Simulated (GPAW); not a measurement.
**TlCl: accuracy against cost in an optics calculation**

Aim: the cheapest settings that give the static response of TlCl within 1 % of the best run.

Calculated with GPAW 26.7.0; DFT, PBE, plane-wave PAW (GPAW data sets), scalar-relativistic, RPA, optical limit.

The database entry behind the starting cell differs from later determinations by our own check (0.1 to 0.3 % short, probably kX units), so it need not match the best structure at ambient conditions.

## 1. Starting point

Symmetry: Pm-3m, No. 221, cubic system. Conventional cell: a = 3.834 Å, b = 3.834 Å, c = 3.834 Å, α = 90.00°, β = 90.00°, γ = 90.00°. Nearest to Tl lie 8 Cl at 3.32 Å. Nearest to Cl lie 8 Tl at 3.32 Å. Farther neighbours and most contacts between anions are not listed.

## 2. Ground state

The self-consistent density comes first; it also tells whether there is a gap, which decides the occupations and the need for a Drude term.

File gs.py:

```python
from ase import Atoms
from ase.dft.bandgap import bandgap
from gpaw import GPAW, PW, FermiDirac

atoms = Atoms(['Tl', 'Cl'],
              cell=[[3.834000000000, 0.000000000000, 0.000000000000],
                    [0.000000000000, 3.834000000000, 0.000000000000],
                    [0.000000000000, 0.000000000000, 3.834000000000]],
              scaled_positions=[[0.000000000000, 0.000000000000, 0.000000000000],
                                [0.500000000000, 0.500000000000, 0.500000000000]],
              pbc=[True, True, True])
atoms.calc = GPAW(mode=PW(500), xc='PBE', kpts={'size': (6, 6, 6), 'gamma': True},
                  occupations=FermiDirac(0.05), maxiter=150, txt='gs.txt')
print('energy (eV)', atoms.get_potential_energy())
print('Fermi level (eV)', atoms.calc.get_fermi_level())
print('valence electrons', atoms.calc.get_number_of_electrons())
print('gap (eV)', bandgap(atoms.calc, output=None)[0])
print('direct gap (eV)', bandgap(atoms.calc, direct=True, output=None)[0])
atoms.calc.write('gs.gpw')
```

On the command line:

```
$ OMP_NUM_THREADS=1 python gs.py
```

Numbers of over 12 decimals in the logs are rounded to 6 here.

The program printed:

```text
__  _  _
 | _ |_)|_||  |
 |__||  | ||/\| - 26.7.0

Versions:
  Python: 3.12.14
  ASE:    3.29.0
  Numpy:  2.5.5
  Scipy:  1.18.1
  Libxc:  7.0.0

Input parameters:
  mode=PW(ecut=500.0),
  kpts=MonkhorstPack(size=(6, 6, 6), gamma=True),
  maxiter=150,
  occupations=Occupations(name='fermi-dirac', width=0.05, fixmagmom=False),
  xc=XC(name='PBE')

Diagonalizing LCAO Hamiltonian
Converting LCAO to pw mode
   .--------.
[...]
|          2 |        -6.652 |     2.000 |
|          3 |        -6.410 |     2.000 |
[...]
|         11 |        11.051 |     0.000 |
|         12 |        11.051 |     0.000 |

Gap: 2.026 eV
Transition (v -> c):
  (s=0, k=10, n=9, [0.50, 0.00, 0.00]) -> (s=0, k=10, n=10, [0.50, 0.00, 0.00])
No difference between direct/indirect transitions

--- standard output ---
energy (eV) -6.217389
Fermi level (eV) 4.281038
valence electrons 20.0
gap (eV) 2.025673
direct gap (eV) 2.025673
[key lines of the parts left out:]
Converged in 8 steps
Free energy:      -6.217389
dipole moment: (-15.885757, -15.885757, -15.885757)  # |e|*Ang
```

The job ended after 4.5 s (1 thread of Arm Neoverse V2, shared host; peak memory 0.13 GiB).

There is a gap, 2.03 eV on this mesh (points off the mesh can give less), so no carriers' term is needed.

## 3. Bands for the response

The response needs many more empty bands than the density does.

File nscf.py:

```python
from ase.dft.bandgap import bandgap
from gpaw import GPAW, FermiDirac

calc = GPAW('gs.gpw').fixed_density(kpts={'size': (9, 9, 9), 'gamma': True}, nbands=61, convergence={'bands': 55},
                                    occupations=FermiDirac(0.001), txt='nscf.txt')
print('gap (eV)', bandgap(calc, output=None)[0])
print('direct gap (eV)', bandgap(calc, direct=True, output=None)[0])
print('top band over the Fermi level (eV)', min(calc.get_eigenvalues(kpt=k)[54] for k in range(len(calc.get_ibz_k_points()))) - calc.get_fermi_level())
calc.write('full.gpw', mode='all')
```

On the command line:

```
$ OMP_NUM_THREADS=1 python nscf.py
```

The program printed:

```text
Diagonalizing LCAO Hamiltonian
Converting LCAO to pw mode
convergence criteria:
- Maximum integral of absolute [eigenst]ate change: 4e-08 eV^2 / valence electron
maximum number of iterations: 150

SCF iterations
|iter     |      energy | eigst |  dens |
|iter:   1||             | +3.90 |       |
|iter:   2||             | +2.67 |       |
|iter:   3||             | +1.57 |       |
[...]
|iter:  12||             | -6.79 |       |
|iter:  13||             | -7.30 |       |
|iter:  14||             | -7.63c|       |
SCF steps: 14
  __  _  _
 | _ |_)|_||  |
 |__||  | ||/\| - 26.7.0

Versions:
  Python: 3.12.14
  ASE:    3.29.0
  Numpy:  2.5.5
  Scipy:  1.18.1
  Libxc:  7.0.0

Input parameters:
  mode=PW(ecut=500.0),
  convergence={'bands': 55},
  gpts=array([20, 20, 20]),
  kpts=MonkhorstPack(size=(9, 9, 9), gamma=True),
  maxiter=150,
  nbands=61,
  occupations=Occupations(name='fermi-dirac', width=0.001, fixmagmom=False),
  parallel={},
  xc=XC(name='PBE')

--- standard output ---
gap (eV) 2.320636
direct gap (eV) 2.320636
top band over the Fermi level (eV) 43.118939
```

Run time: 48 s. Hardware: 1 thread; peak memory 0.19 GiB.

## 4. Dielectric function, RPA

Transitions between filled and empty bands, summed over the zone, give the optical response, so mesh, band count and broadening shape it.

The induced potential is part of this response.

File df.py:

```python
from gpaw.response.df import DielectricFunction

df = DielectricFunction('full.gpw', frequencies={'type': 'nonlinear', 'domega0': 0.03, 'omega2': 8},
                        ecut=60,
                        eta=0.15,
                        nbands=55,
                        txt='df.txt')
for direction in ['x']:
    df.get_dielectric_function(xc='RPA', direction=direction, filename=f'df_{direction}.csv')
```

On the command line:

```
$ OMP_NUM_THREADS=1 python df.py
```

The program printed:

```text
Using integrator: PointIntegrator
NonLinearFrequencyDescriptor(from 0.000 to 59.990 eV, 488 points)
Nonperiodic BCs:  [False False False]
Using integrator: PointIntegrator
NonLinearFrequencyDescriptor(from 0.000 to 59.990 eV, 488 points)
Nonperiodic BCs:  [False False False]

Calculating chi0 body with:
    Ground state adapter containing:
    Number of spins: 1
    Number of kpoints: 729
    Number of irreducible kpoints: 35
    Number of completely occupied states: 10
    Number of partially occupied states: 10

    Linear response parametrization:
    q_c: [0.0, 0.0, 0.0]
[...]
Calculating chi0 optical extensions with:
    Ground state adapter containing:
    Number of spins: 1
    Number of kpoints: 729
    Number of irreducible kpoints: 35
    Number of completely occupied states: 10
    Number of partially occupied states: 10

    Linear response parametrization:
    Number of frequency points: 488
    Planewave cutoff: 60.0
    Number of bands: 55
    Number of planewaves: 57
    Broadening (eta): 0.15
Integrating chi0 head and wings.

Symmetries of q_c:
    Direct symmetries (Uq -> q): 48
    Indirect symmetries (TUq -> q): 0
In total 48 allowed symmetries.

35 groups of equivalent kpoints. 95.198903% reduction.

Integral kind: spectral function wings
```

It took 6.6 s on 1 thread; peak memory 0.29 GiB.

Values under the direct gap are tails of Lorentzian lines. Im ε, E ∥ x against photon energy; read off at these points:

| photon energy (eV) | Im ε, E ∥ x |
| --- | --- |
| 0.00 | 0 |
| 0.50 | 0.0245 |
| 1.00 | 0.0548 |
| 1.50 | 0.104 |
| 2.00 | 0.251 |
| 2.50 | 0.747 |
| 3.00 | 1.33 |
| 3.50 | 1.70 |
| 4.00 | 4.38 |
| 4.50 | 5.18 |
| 5.00 | 8.99 |
| 5.37 | 9.68 |
| 5.50 | 8.52 |
| 6.00 | 5.65 |
| 6.50 | 3.62 |
| 7.00 | 3.25 |
| 7.50 | 2.53 |
| 8.00 | 2.73 |
| 8.50 | 2.08 |
| 9.00 | 1.13 |
| 9.50 | 1.28 |
| 10.00 | 1.61 |
| 10.50 | 1.85 |
| 11.00 | 1.65 |
| 11.50 | 1.13 |
| 12.00 | 0.869 |
| 12.50 | 1.04 |
| 13.00 | 1.09 |
| 13.50 | 1.28 |
| 14.00 | 1.15 |
| 14.50 | 1.22 |

The Im ε, E ∥ x has its highest peak at 5.37 eV. 

## 5. K-mesh of the sum at mesh points

A plain sum over mesh points converges slowly, because sharp features of the joint density of states are sampled at few places.

Edit df.py of step 4 so:

```diff
@@ -5,3 +5,3 @@
                         eta=0.15,
-                        nbands=55,
+                        nbands=39,
                         txt='df.txt')
```

Each run of this series follows a band step on its own mesh, and only the first axis is run.

| k-mesh of the sum at mesh points | electronic dielectric constant ε∞, mean over x, y and z (by symmetry where fewer were run) | against the last (%) | curve against the last (%) | time | memory (GiB) |
| --- | --- | --- | --- | --- | --- |
| 4×4×4 | 5.584 | +12.09 | 37.8 | 14 s | 0.28 |
| 5×5×5 | 4.89 | -1.83 | 21.9 | 14 s | 0.28 |
| 6×6×6 | 5.061 | +1.59 | 17.2 | 25 s | 0.28 |
| 9×9×9 | 4.981 | +0.00 | 0.0 | 54 s | 0.29 |

The curve's departure is the area between Im ε of a run and of the last, over the area under the last, as far as both reach. Times are for 1 thread of Arm Neoverse V2, shared host, the bands' step included.

The Im ε has structure finer than the step of the table below, so its rows give means over 0.5 eV, whole bins alone (the curve runs from 0 to 15.0 eV). Peaks (eV: height): 4×4×4 2.02: 4.83, 3.14: 4.44, 4.56: 13.2, 5.32: 13.5, 6.55: 6.38, 8.39: 4.53; 6×6×6 3.22: 2.71, 3.94: 6.13, 5.03: 9.56, 5.82: 8.20; 9×9×9 5.37: 9.70.

The runs together. Im ε against photon energy; means over each step:

| photon energy (eV) | 4×4×4 | 6×6×6 | 9×9×9 |
| --- | --- | --- | --- |
| 0.5 | 0.0516 | 0.0299 | 0.0247 |
| 1.0 | 0.141 | 0.0736 | 0.0555 |
| 1.5 | 0.509 | 0.208 | 0.107 |
| 2.0 | 3.08 | 1.00 | 0.295 |
| 2.5 | 0.948 | 0.458 | 0.948 |
| 3.0 | 2.58 | 1.50 | 1.63 |
| 3.5 | 1.48 | 1.91 | 1.97 |
| 4.0 | 1.55 | 4.58 | 4.11 |
| 4.5 | 8.75 | 5.55 | 5.45 |
| 5.0 | 7.11 | 8.21 | 8.39 |
| 5.5 | 9.50 | 7.11 | 8.19 |
| 6.0 | 4.27 | 6.50 | 5.41 |
| 6.5 | 5.03 | 3.70 | 3.83 |
| 7.0 | 2.32 | 3.06 | 3.31 |
| 7.5 | 2.14 | 3.21 | 2.79 |
| 8.0 | 2.58 | 2.47 | 2.78 |
| 8.5 | 3.10 | 1.93 | 2.17 |
| 9.0 | 0.996 | 1.55 | 1.25 |
| 9.5 | 1.97 | 1.45 | 1.25 |
| 10.0 | 1.33 | 1.34 | 1.54 |
| 10.5 | 1.99 | 1.59 | 1.74 |
| 11.0 | 0.887 | 1.73 | 1.57 |
| 11.5 | 1.01 | 1.31 | 1.16 |
| 12.0 | 0.891 | 0.848 | 0.921 |
| 12.5 | 1.44 | 0.965 | 1.07 |
| 13.0 | 1.22 | 1.13 | 1.09 |
| 13.5 | 1.29 | 1.24 | 1.29 |
| 14.0 | 1.18 | 1.42 | 1.20 |
| 14.5 | 1.15 | 1.08 | 1.18 |

The last two runs still differ by 1.6 %, so the k-mesh of the sum at mesh points isn't converged to 1 % within this series. The curve still moves by 17 % between the last two runs.

## 6. Number of bands

Each empty band adds transitions at higher energy and a little to the static response.

Edit df.py of step 5 so:

```diff
@@ -5,3 +5,3 @@
                         eta=0.15,
-                        nbands=39,
+                        nbands=14,
                         txt='df.txt')
```

The other runs of the series differ from it in this setting alone.

| number of bands | electronic dielectric constant ε∞, mean over x, y and z (by symmetry where fewer were run) | against the last (%) | time | memory (GiB) |
| --- | --- | --- | --- | --- |
| 14 bands | 4.812 | -3.39 | 51 s | 0.26 |
| 17 bands | 4.901 | -1.62 | 51 s | 0.27 |
| 24 bands | 4.946 | -0.70 | 52 s | 0.27 |
| 37 bands | 4.968 | -0.26 | 53 s | 0.28 |
| 55 bands | 4.981 | +0.00 | 54 s | 0.29 |

Times are for 1 thread of Arm Neoverse V2, shared host, the bands' step included.

The runs together. Im ε against photon energy; read off at these points:

| photon energy (eV) | 14 bands | 24 bands | 55 bands |
| --- | --- | --- | --- |
| 0.00 | 0 | 0 | 0 |
| 0.25 | 0.0118 | 0.0118 | 0.0119 |
| 0.50 | 0.0242 | 0.0243 | 0.0245 |
| 0.75 | 0.0380 | 0.0381 | 0.0384 |
| 1.00 | 0.0542 | 0.0544 | 0.0548 |
| 1.25 | 0.0745 | 0.0749 | 0.0755 |
| 1.50 | 0.103 | 0.103 | 0.104 |
| 1.75 | 0.147 | 0.149 | 0.150 |
| 2.00 | 0.245 | 0.249 | 0.251 |
| 2.25 | 0.602 | 0.618 | 0.623 |
| 2.50 | 0.725 | 0.741 | 0.747 |
| 2.75 | 1.73 | 1.77 | 1.79 |
| 3.00 | 1.30 | 1.32 | 1.33 |
| 3.25 | 1.88 | 1.90 | 1.90 |
| 3.50 | 1.68 | 1.69 | 1.70 |
| 3.75 | 2.60 | 2.62 | 2.64 |
| 4.00 | 4.30 | 4.33 | 4.38 |
| 4.25 | 4.94 | 4.96 | 5.01 |
| 4.50 | 5.13 | 5.14 | 5.18 |
| 4.75 | 6.31 | 6.35 | 6.45 |

From 24 bands on, the result stays within 1 % of the last run, at 95 % of its time.

## 7. Local-field cutoff

This series holds local fields. The dielectric matrix grows with this cutoff, and its cost grows faster.

File df.py:

```python
from gpaw.response.df import DielectricFunction

df = DielectricFunction('full.gpw', frequencies={'type': 'nonlinear', 'domega0': 0.03, 'omega2': 8},
                        ecut=10,
                        eta=0.15,
                        nbands=55,
                        txt='df.txt')
for direction in ['x']:
    df.get_dielectric_function(xc='RPA', direction=direction, filename=f'df_{direction}.csv')
```

The other runs of the series differ from it in this setting alone.

| local-field cutoff | electronic dielectric constant ε∞, mean over x, y and z (by symmetry where fewer were run) | against the last (%) | main peak (eV) | curve against the last (%) | time | memory (GiB) |
| --- | --- | --- | --- | --- | --- | --- |
| 10 eV | 5.766 | +16.33 | 5.32 | 25.4 | 53 s | 0.22 |
| 20 eV | 5.762 | +16.26 | 5.33 | 24.6 | 53 s | 0.22 |
| 40 eV | 4.993 | +0.75 | 5.35 | 2.6 | 54 s | 0.23 |
| 60 eV | 4.981 | +0.51 | 5.34 | 1.6 | 54 s | 0.29 |
| 100 eV | 4.965 | +0.17 | 5.35 | 0.6 | 57 s | 0.55 |
| 150 eV | 4.956 | +0.00 | 5.35 | 0.0 | 69 s | 1.6 |

Times are for 1 thread of Arm Neoverse V2, shared host, the bands' step included.

The runs together. Im ε against photon energy; read off at these points:

| photon energy (eV) | 10 eV | 60 eV | 150 eV |
| --- | --- | --- | --- |
| 0.00 | 0 | 0 | 0 |
| 0.50 | 0.0289 | 0.0245 | 0.0242 |
| 1.00 | 0.0646 | 0.0548 | 0.0540 |
| 1.50 | 0.122 | 0.104 | 0.102 |
| 2.00 | 0.289 | 0.251 | 0.247 |
| 2.50 | 0.852 | 0.747 | 0.733 |
| 3.00 | 1.51 | 1.33 | 1.31 |
| 3.50 | 1.90 | 1.70 | 1.65 |
| 4.00 | 5.18 | 4.38 | 4.24 |
| 4.50 | 6.19 | 5.18 | 5.12 |
| 5.00 | 11.6 | 8.99 | 8.92 |
| 5.32 | 11.8 | 9.69 | 9.71 |
| 5.37 | 11.6 | 9.68 | 9.72 |
| 5.50 | 9.75 | 8.52 | 8.60 |
| 6.00 | 6.72 | 5.65 | 5.69 |
| 6.50 | 4.26 | 3.62 | 3.64 |
| 7.00 | 4.01 | 3.25 | 3.27 |
| 7.50 | 3.20 | 2.53 | 2.56 |
| 8.00 | 3.44 | 2.73 | 2.75 |
| 8.50 | 2.60 | 2.08 | 2.09 |
| 9.00 | 1.16 | 1.13 | 1.13 |
| 9.50 | 1.82 | 1.28 | 1.27 |
| 10.00 | 2.52 | 1.61 | 1.58 |
| 10.50 | 2.65 | 1.85 | 1.81 |
| 11.00 | 1.92 | 1.65 | 1.67 |
| 11.50 | 1.32 | 1.13 | 1.16 |
| 12.00 | 1.11 | 0.869 | 0.908 |
| 12.50 | 1.37 | 1.04 | 1.06 |
| 13.00 | 1.64 | 1.09 | 1.03 |
| 13.50 | 1.90 | 1.28 | 1.19 |
| 14.00 | 1.55 | 1.15 | 1.10 |
| 14.50 | 1.75 | 1.22 | 1.15 |

From 40 eV on, the result stays within 1 % of the last run, at 78 % of its time. The whole curve is within 5 % from 40 eV on. The first run holds no local fields at all, since the cutoff lies under the shortest reciprocal vector.

## 8. What came out

```json
{
 "k-mesh of the sum at mesh points": "not converged (4.981, 54 s)",
 "number of bands": "24 bands (4.946, 52 s)",
 "local-field cutoff": "40 eV (4.993, 54 s)"
}
```

What this shows: Settings that hold the static response within 1 %: local-field cutoff: 40 eV; number of bands: 24 bands. Not converged here: k-mesh of the sum at mesh points. The static response is most sensitive to the local-field cutoff, where the cheapest run is off by 16.3 %. For the whole curve within 5 %: local-field cutoff: 40 eV. Converging each setting alone doesn't prove that they hold together. Convergence concerns the numerics only. Excitons and phonon-assisted transitions are missing; PBE gaps are as a rule too small, which pulls the onset down and ε∞ up, while the missing spin-orbit coupling works the other way with such heavy atoms. Spin-orbit coupling is left out although heavy atoms are present. The sum runs over mesh points, so small or evenly spaced maxima can still be ripples of the mesh.

[Machine, clock and banner lines and Python warnings are left out of the logs.]

[Logs are printed without paths, hosts, clocks, repeated set-up lines and the standing remarks that a program may print on its own settings, such as how far it seeks lower states.]

[Hosts, paths, dates, database ids (printed as entryN), source tags and the programs' standing remarks are cut or masked in the printed files.]
